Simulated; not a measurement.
**The complex Ba_Ca-F_O in CaO (Fm-3m) at charge +1**

One charge state (+1) of a complex in CaO (Fm-3m), run in a cell of 54 host atoms with 1 Ca and 1 O taken out and 1 Ba and 1 F put in.

Method: plane-wave PAW DFT, r2SCAN; relaxation and single points of a defect supercell at fixed charge in a uniform background.

## Step 1: Starting point

The cell holds 54 atoms: 26 Ca, 26 O, 1 F and 1 Ba. Its edges and angles: a = 10.173 Å, b = 10.173 Å, c = 10.173 Å, α = 60.0°, β = 60.0°, γ = 60.0°. It derives from CaO (space group Fm-3m). Nearest the centre at fractional (0.583, 0.583, 0.417): Ba51 at 1.20 Å, F28 at 1.20 Å, O44 at 2.68 Å, O32 at 2.68 Å, O34 at 2.68 Å, O46 at 2.68 Å, Ca35 at 2.68 Å, Ca47 at 2.68 Å. The cell carries charge +1.

Structure file:

```xyz
54
Lattice="0.0000 7.1931 7.1931 7.1931 0.0000 7.1931 7.1931 7.1931 0.0000" Properties=species:S:1:pos:R:3 pbc="T T T"
Ca    0.0000    0.0000    0.0000
O     2.3977    2.3977    2.3977
Ca    2.3977    2.3977    0.0000
O     4.7954    4.7954    2.3977
Ca    4.7954    4.7954    0.0000
O     7.1931    7.1931    2.3977
Ca    2.3977    0.0000    2.3977
O     4.7954    2.3977    4.7954
Ca    4.7954    2.3977    2.3977
O     7.1931    4.7954    4.7954
Ca    7.1931    4.7954    2.3977
O     9.5908    7.1931    4.7954
Ca    4.7954    0.0000    4.7954
O     7.1931    2.3977    7.1931
Ca    7.1931    2.3977    4.7954
O     9.5908    4.7954    7.1931
Ca    9.5908    4.7954    4.7954
O    11.9885    7.1931    7.1931
Ca    0.0000    2.3977    2.3977
O     2.3977    4.7954    4.7954
Ca    2.3977    4.7954    2.3977
O     4.7954    7.1931    4.7954
Ca    4.7954    7.1931    2.3977
O     7.1931    9.5908    4.7954
Ca    2.3977    2.3977    4.7954
O     4.7954    4.7954    7.1931
Ca    4.7954    4.7954    4.7954
F     7.1931    7.1931    7.1931
Ca    7.1931    7.1931    4.7954
O     9.5908    9.5908    7.1931
Ca    4.7954    2.3977    7.1931
O     7.1931    4.7954    9.5908
Ca    7.1931    4.7954    7.1931
O     9.5908    7.1931    9.5908
Ca    9.5908    7.1931    7.1931
O    11.9885    9.5908    9.5908
Ca    0.0000    4.7954    4.7954
O     2.3977    7.1931    7.1931
Ca    2.3977    7.1931    4.7954
O     4.7954    9.5908    7.1931
Ca    4.7954    9.5908    4.7954
O     7.1931   11.9885    7.1931
Ca    2.3977    4.7954    7.1931
O     4.7954    7.1931    9.5908
Ca    4.7954    7.1931    7.1931
O     7.1931    9.5908    9.5908
Ca    7.1931    9.5908    7.1931
O     9.5908   11.9885    9.5908
Ca    4.7954    4.7954    9.5908
O     7.1931    7.1931   11.9885
Ba    7.1931    7.1931    9.5908
O     9.5908    9.5908   11.9885
Ca    9.5908    9.5908    9.5908
O    11.9885   11.9885   11.9885
```

Known beforehand: the electronic dielectric constant, 3.85, and the static one, 16.67, computed on the host (DFPT, PBEsol, on the r2SCAN cell), and a cell off the functional's own equilibrium shifts the ionic part.

The cell's shortest repeat is 10.2 Å.

## Step 2: Relaxation, r2SCAN

Each atom starts 0.05 Å or so off its site in a random direction: a symmetric start keeps its symmetry, and would miss off-centre moves and Jahn–Teller distortions. Forces are taken at one point at (¼, ¼, ¼). The cell holds 1 electron fewer than the neutral one, with a uniform background that keeps it neutral on the whole.

Contents of qp1.relax/input.yaml:

```yaml
crystal:
  lattice:
    - [0.0, 2.39769239, 2.39769239]
    - [2.39769239, 0.0, 2.39769239]
    - [2.39769239, 2.39769239, 0.0]
  atoms:
    - { symbol: Ca, position: [0.0, 0.0, 0.0] }
    - { symbol: O, position: [0.5, 0.5, 0.5] }
  supercell: [3, 3, 3]
  defects:
    - { substitution: { at: 50, symbol: Ba } }
    - { substitution: { at: 27, symbol: F } }
total_charge: 1
basis:
  ecutwfc: 500
  xc_grid: 2
hamiltonian:
  xc: r2scan
  pseudopotentials: { kind: paw, paw: { folder: soft_1 } }
kpoints:
  mp_grid: { grid: [1, 1, 1], shift: [0.25, 0.25, 0.25] }
scf:
  occupations: { method: fixed }
  max_iter: 80
output:
  forces: true
  charged_corrections:
    epsilon: 3.85
    static_epsilon: 16.67
    defect_position: [0.583333, 0.583333, 0.416667]
relax:
  f_tol: 0.02
  max_steps: 80
  random_displacement: { amplitude: 0.05, seed: 2161 }
checkpoint:
  write: "../qp1.relax.run"
  compress: false
  write_wavefunctions: true
  write_every: 100000
```

Started as:

```bash
> dft run input.yaml --threads 4 --pin off --max-ram 15073MiB --backend cpu --events-out ev --progress --plain --runs-dir out
```

Numbers of over 12 decimals in the logs are rounded to 6 here.

Log:

```text
[... repeated set-up lines and file paths are left out, and long positions are rounded to six places ...]
Engine: dft, aarch64-unknown-linux-gnu
Pseudopotentials: kind: paw
Pseudopotential: Ca, paw, valence charge 10, recommended cutoff 500 eV (meta_gga), soft_1/Ca.paw
Pseudopotential: O, paw, valence charge 6, recommended cutoff 500 eV (meta_gga), soft_1/O.paw
Pseudopotential: F, paw, valence charge 7, recommended cutoff 500 eV (meta_gga), soft_1/F.paw
Pseudopotential: Ba, paw, valence charge 10, recommended cutoff 500 eV (meta_gga), soft_1/Ba.paw
Functional definition: r2SCAN
  parameter k0 = 0.174
  parameter k1 = 0.065
  parameter a1 = 4.9479
  exchange = r2scan_x(k0 = k0, k1 = k1, a1 = a1)
  correlation = r2scan_c
Crystal: 54 atoms, lattice volume = 744.345 Å³
Basis set: ecut = 500 eV, 18883 PW (Γ), exchange–correlation on 150×150×150 points (8 copies of the dense FFT grid, shifted against one another)
Bands: 270, of which v1, the nominal top of the filled ones, is band 216 counted from 1 (215 counted from 0)
Symmetry: 1 space group operations
k-points: 1
Non-local potential: Ca, projectors of the file, l = 0: 3, l = 1: 2, l = 2: 2
Non-local potential: O, projectors of the file, l = 0: 2, l = 1: 2, l = 2: 1
Non-local potential: F, projectors of the file, l = 0: 2, l = 1: 2, l = 2: 1
Non-local potential: Ba, projectors of the file, l = 0: 3, l = 1: 2, l = 2: 2, l = 3: 2
PAW form: soft (Blöchl's): semilocal exchange-correlation on the pseudo side does not see the compensation charge
PAW frozen core: Ca, regenerated for the run's functional (the file was generated under x = pbe(κ = 0.804, μ = 0.219515), c = pbe(β = 0.066725))
PAW frozen core: O, regenerated for the run's functional (the file was generated under x = pbe(κ = 0.804, μ = 0.219515), c = pbe(β = 0.066725))
PAW frozen core: F, regenerated for the run's functional (the file was generated under x = pbe(κ = 0.804, μ = 0.219515), c = pbe(β = 0.066725))
PAW frozen core: Ba, regenerated for the run's functional (the file was generated under x = pbe(κ = 0.804, μ = 0.219515), c = pbe(β = 0.066725))
PAW one-centre angular grid: Ca, 302 points (default); XC on 160 Gauss nodes
PAW one-centre angular grid: O, 302 points (default); XC on 160 Gauss nodes
PAW one-centre angular grid: F, 302 points (default); XC on 160 Gauss nodes
PAW one-centre angular grid: Ba, 302 points (default); XC on 160 Gauss nodes
Initial density: superposition of atomic densities (chi_scale 0.1, normalization cell, long waves kept (reshape's long-wave potential 0.15 eV rms))
Initial wavefunctions: pseudopotential atomic-orbital guess
Functional: x = r2scan, c = r2scan; τ floored in thin density (d = 2e-4 eV/Å³)
SCF iter   1: F=—  HF=-69044.874090 eV  |F-HF|=—  |Δ(HF+E_count)|=         —  Δρ=1.13e-1  dr2=9.90e1  dr2_τ=2.31e0  ethr=3.10e-3  ⟨swp⟩=5.0  Hψ=830  notcnv=0  defer=54
preconditioner: auto → Resta (q_TF=auto, 2.492 Å⁻¹)  ε∞=3.1  [insulator: Δε(μ)=1.173 eV  Ē_g=18.307 eV  n_scr=180 (ndim 8)  ℏωp=26.5 eV  f_vac=0.000  ε∞_Penn≈3.1]
SCF iter   2: F=—  HF=-69032.136981 eV  |F-HF|=—  |Δ(HF+E_count)|=    1.27e1  Δρ=5.50e-2  dr2=1.72e1  dr2_τ=2.47e0  ethr=3.10e-3  ⟨swp⟩=8.0  Hψ=904  notcnv=0  defer=51
SCF iter   3: F=—  HF=-69030.037083 eV  |F-HF|=—  |Δ(HF+E_count)|=    2.10e0  Δρ=2.18e-2  dr2=3.69e0  dr2_τ=2.01e-1  ethr=3.10e-3  ⟨swp⟩=2.0  Hψ=482  notcnv=0  defer=51
SCF iter   4: F=—  HF=-69030.933329 eV  |F-HF|=—  |Δ(HF+E_count)|=   8.96e-1  Δρ=8.36e-3  dr2=4.62e-1  dr2_τ=3.49e-2  ethr=8.54e-4  ⟨swp⟩=5.0  Hψ=513  notcnv=0  defer=51
SCF iter   5: F=—  HF=-69030.903503 eV  |F-HF|=—  |Δ(HF+E_count)|=   2.98e-2  Δρ=5.36e-3  dr2=1.50e-1  dr2_τ=1.95e-2  ethr=1.07e-4  ⟨swp⟩=5.0  Hψ=487  notcnv=0  defer=52
SCF iter   6: F=—  HF=-69030.873596 eV  |F-HF|=—  |Δ(HF+E_count)|=   2.99e-2  Δρ=7.18e-4  dr2=3.30e-3  dr2_τ=3.48e-4  ethr=3.48e-5  ⟨swp⟩=2.0  Hψ=480  notcnv=0  defer=52
SCF iter   7: F=—  HF=-69030.876301 eV  |F-HF|=—  |Δ(HF+E_count)|=   2.70e-3  Δρ=1.71e-4  dr2=2.31e-4  dr2_τ=2.25e-5  ethr=7.64e-7  ⟨swp⟩=2.0  Hψ=438  notcnv=0  defer=52
SCF iter   8: F=—  HF=-69030.876306 eV  |F-HF|=—  |Δ(HF+E_count)|=   5.35e-6  Δρ=1.33e-4  dr2=1.10e-4  dr2_τ=1.18e-5  ethr=5.35e-8  ⟨swp⟩=2.0  Hψ=410  notcnv=0  defer=52
SCF iter   9: F=-69030.876283 eV  HF=-69030.876284 eV  |F-HF|=2.96e-7  |Δ(HF+E_count)|=   2.22e-5  Δρ=2.16e-5  dr2=3.13e-6  dr2_τ=3.67e-7  ethr=2.31e-9  ⟨swp⟩=3.0  Hψ=835  notcnv=0
SCF 1 converged in 9 iterations: F = -69030.876283 eV  dr2 = 3.13e-6
  greatest PAW one-centre occupation: 0.995 electrons in one spin orbital (limit 2), on the Ca atom at site 18 (counted from 0), in its partial waves of l = 0
relax step   1: F+E_penalty+E_count = -69030.87628346 eV  Δ(F+E_penalty+E_count) = +0.000e0 eV  max|allowed force component| = 3.026e0 eV/Å  Δτ_max = 0.0000 Å  (9 SCF iters, dr2 threshold 1.00e-5 eV, accepted)
[... the SCF cycles and remarks between the steps are left out from here to the last step ...]
relax step   2: F+E_penalty+E_count = -69032.72350204 eV  Δ(F+E_penalty+E_count) = -1.847e0 eV  max|allowed force component| = 5.802e-1 eV/Å  Δτ_max = 0.1993 Å  (6 SCF iters, dr2 threshold 1.00e-4 eV, accepted)
relax step   3: F+E_penalty+E_count = -69032.89671284 eV  Δ(F+E_penalty+E_count) = -1.732e-1 eV  max|allowed force component| = 9.568e-2 eV/Å  Δτ_max = 0.0452 Å  (6 SCF iters, dr2 threshold 2.10e-5 eV, accepted)
relax step   4: F+E_penalty+E_count = -69032.89792588 eV  Δ(F+E_penalty+E_count) = -1.213e-3 eV  max|allowed force component| = 1.692e-2 eV/Å  Δτ_max = 0.0153 Å  (6 SCF iters, dr2 threshold 5.72e-7 eV, accepted)
iter 1 solved again at ethr=2.19e-11 eV; its pass at ethr=3.10e-3 eV (dr2=9.48e-8 eV) is discarded
SCF iter   1: F=—  HF=-69032.897926 eV  |F-HF|=—  |Δ(HF+E_count)|=         —  Δρ=4.51e-6  dr2=9.49e-8  dr2_τ=1.29e-8  ethr=2.19e-11  ⟨swp⟩=1.0  Hψ=656  notcnv=0  defer=48
SCF iter   2: F=-69032.897926 eV  HF=-69032.897926 eV  |F-HF|=9.62e-9  |Δ(HF+E_count)|=   1.16e-8  Δρ=2.18e-6  dr2=2.29e-8  dr2_τ=2.88e-9  ethr=2.19e-11  ⟨swp⟩=4.0  Hψ=747  notcnv=0
SCF 5 converged in 2 iterations: F = -69032.897926 eV  dr2 = 2.29e-8
relax step   5: F+E_penalty+E_count = -69032.89792591 eV  Δ(F+E_penalty+E_count) = -2.648e-8 eV  max|allowed force component| = 1.694e-2 eV/Å  Δτ_max = 0.0000 Å  (2 SCF iters, accepted)
NSCF: frozen V_eff on 1 k-points
the band table was solved once a step of the walk had ended and its energy, with any forces and stress, was formed, with the checks that follow a solve (1240 applications of the Hamiltonian). They found nothing against the state; [...]
iter 1 solved again at ethr=5.32e-12 eV; its pass at ethr=3.10e-3 eV (dr2=2.30e-8 eV) is discarded
SCF iter   1: F=—  HF=-69032.897926 eV  |F-HF|=—  |Δ(HF+E_count)|=         —  Δρ=2.18e-6  dr2=2.30e-8  dr2_τ=2.88e-9  ethr=5.32e-12  ⟨swp⟩=1.0  Hψ=751  notcnv=0
SCF iter   2: F=-69032.897926 eV  HF=-69032.897926 eV  |F-HF|=4.73e-9  |Δ(HF+E_count)|=   7.31e-9  Δρ=1.28e-6  dr2=8.60e-9  dr2_τ=7.81e-10  ethr=5.31e-12  ⟨swp⟩=3.0  Hψ=566  notcnv=0
SCF 6 converged in 2 iterations: F = -69032.897926 eV  dr2 = 8.60e-9
NSCF: frozen V_eff on 1 k-points
the band table was solved once a step of the walk had ended and its energy, with any forces and stress, was formed, with the checks that follow a solve (880 applications of the Hamiltonian). They found nothing against the state; [...]
SCF converged after 2 iterations
Free energy (F): -69032.897926 eV
Harris-Foulkes:  -69032.897926 eV  (|F-HF|=4.73e-9)
Internal energy: -69032.897926 eV  (E = F + TS)
E sigma→0 (E₀):  -69032.897926 eV
Fermi energy:    7.702668 eV
--- Per-component energies (eV) ---
  E_band       = -2873.985289
  E_kinetic    = 11460.773503
  E_local      = -23811.527652  (includes V_loc(G=0)·N_el)
  E_nonlocal   = 3853.518707
  E_hartree    = 7955.287297
  E_xc         = -5463.126737
  E_vxc        = -7659.597106  (∫ρ·V_xc dr)
  E_paw        = -32363.948324  (= ΣΔE_a)
  E_vpaw       = -3097.466665  (= ΣTr[D̂ρ^β])
  E_aug_tail   = 0.007270  (compensation charges beyond the density's cutoff)
  E_vtau       = 469.731983  (kinetic-family band-sum trace: ∫τ·v_τ [+ j·A + Jᵃ·Aᵃ] dr)
  E_ewald      = -30657.353243
  E_core_change = -6.528746  (= ΣΔE_core)
  E_smearing   = -0.000000  (= −TS)
  E_closure    = -0.000000  (closes the sum)
  E_deformation_potential = 19.668102  (in the stress; not in F)
  Σ components = -69032.897926   (vs F -69032.897926, Δ=0.00e0)
--- Forces (eV/Å), atoms counted from 1 ---
  atom   1  Ca     0.00034682     0.00043455     0.00233033
  atom   2  O      0.00068061     0.00185108    -0.00081397
  [... 25 atoms left out ...]
  atom  28  F     -0.00040491    -0.00211170     0.01572506
  [... 3 atoms left out ...]
  atom  32  O     -0.00017868     0.00675335     0.00046535
  atom  33  Ca     0.00024974     0.00250351    -0.00659805
  atom  34  O     -0.00542439    -0.00032711     0.00035007
  atom  35  Ca    -0.00129907     0.00066001    -0.00557609
  [... 8 atoms left out ...]
  atom  44  O      0.00646033     0.00034693     0.00160068
  atom  45  Ca     0.00127379     0.00015516    -0.00610643
  atom  46  O     -0.00023913    -0.00571313     0.00187214
  atom  47  Ca     0.00021927    -0.00131769    -0.00518387
  [... 3 atoms left out ...]
  atom  51  Ba     0.00046677     0.00156892     0.00587146
  [... 3 atoms left out ...]
  max |Σ_I F_I| component: 6.10e-2 eV/Å
--- Charged-cell corrections in eV (Makov–Payne, q = +1.000 e, ε = 16.670) ---
  F (periodic)     = -69032.897926  (uncorrected; the corrections below are reported, never added to it)
  E_corr1          = +0.137647  (monopole, q²α_M/2εL)
  F Makov-Payne    = -69032.760279  (F + E_corr1; no measured alignment; for a localised charge, not one spread in a band: unchecked)
  no potential alignment in this run, which stands beside a crystal: run the host's input off dft write-host-input, and read the two finished runs by dft place-levels (neither reads a slab, a wire or a sheet, whose cell leaves a vacuum)
--- Band table (eV) ---
  k-point 0: bands = ["-31.4566", "-31.4427", "-31.4413", "-31.4302", [... 262 left out ...] "16.1311", "16.1417", "16.1475", "16.1714"]
--- Relaxed structure (5 steps of the walk, 5 accepted, 0 SCFs on fresh bases) ---
  F+E_penalty+E_count = -69032.89792591 eV   max|allowed force component| = 1.694e-2 eV/Å
  atoms:
    - { symbol: Ca, position: [0.001368, 0.000605, -0.000708] }
    - { symbol: O, position: [0.167200, 0.166471, 0.166918] }
    [... 25 atoms left out ...]
    - { symbol: F, position: [0.486566, 0.485763, 0.514104] }
    [... 3 atoms left out ...]
    - { symbol: O, position: [0.489516, 0.842117, 0.157776] }
    - { symbol: Ca, position: [0.324837, 0.673928, 0.325893] }
    - { symbol: O, position: [0.489496, 0.842078, 0.511004] }
    - { symbol: Ca, position: [0.324867, 0.673918, 0.675728] }
    [... 8 atoms left out ...]
    - { symbol: O, position: [0.842820, 0.488809, 0.157810] }
    - { symbol: Ca, position: [0.674668, 0.324108, 0.325929] }
    - { symbol: O, position: [0.842770, 0.488765, 0.510989] }
    - { symbol: Ca, position: [0.674672, 0.324115, 0.675716] }
    [... 3 atoms left out ...]
    - { symbol: Ba, position: [0.668420, 0.667760, 0.332129] }
    [... 3 atoms left out ...]
```

The job ended after 81 s (4 threads of Arm Neoverse V2, shared host; peak memory 1.9 GiB).

The steps of the relaxation:

```
step  energy less that of the first step (eV)  largest force component (eV/Å)
   1                                   0.0000                          3.0263
   2                                  -1.8472                          0.5802
   3                                  -2.0204                          0.0957
   4                                  -2.0216                          0.0169
   5                                  -2.0216                          0.0169
```

The atoms that moved most (Å, from the sites as typed, ahead of the random displacement, the mean shift of all atoms taken out):

```csv
atom,dx,dy,dz,length
F28,0.000,0.001,-0.203,0.203
O32,0.001,-0.144,-0.016,0.144
O34,0.143,-0.001,-0.016,0.144
O44,-0.143,0.000,-0.016,0.144
O46,0.000,0.143,-0.017,0.144
Ca33,0.000,-0.119,-0.012,0.119
Ca35,0.119,0.000,-0.012,0.119
Ca47,0.000,0.119,-0.012,0.119
```

The largest force component ends at 0.0169 eV/Å, within the tolerance of 0.02 eV/Å. The energy fell by 2.02 eV, counted from the randomly displaced start.

Neighbours of the ideal centre at the end:

```
atom  distance (Å)
Ba51         1.219
 F28         1.398
Ca33         2.788
Ca35         2.790
Ca45         2.792
Ca47         2.795
 O32         2.801
 O34         2.803
 O44         2.805
 O46         2.807
```

(Part 1 of 2 ends here.)

[Logs are printed without paths, hosts, clocks, repeated set-up lines and the standing remarks that a program may print on its own settings, such as how far it seeks lower states.]

[Hosts, paths, dates, database ids (printed as entryN), source tags and the programs' standing remarks are cut or masked in the printed files.]

[A defect's name tells the site on which it was built; relaxed atoms can leave that site.]

[For some hosts the program warned that the k-mesh of the response run may be too coarse for force constants and the static dielectric constant; such warnings are not shown here.]
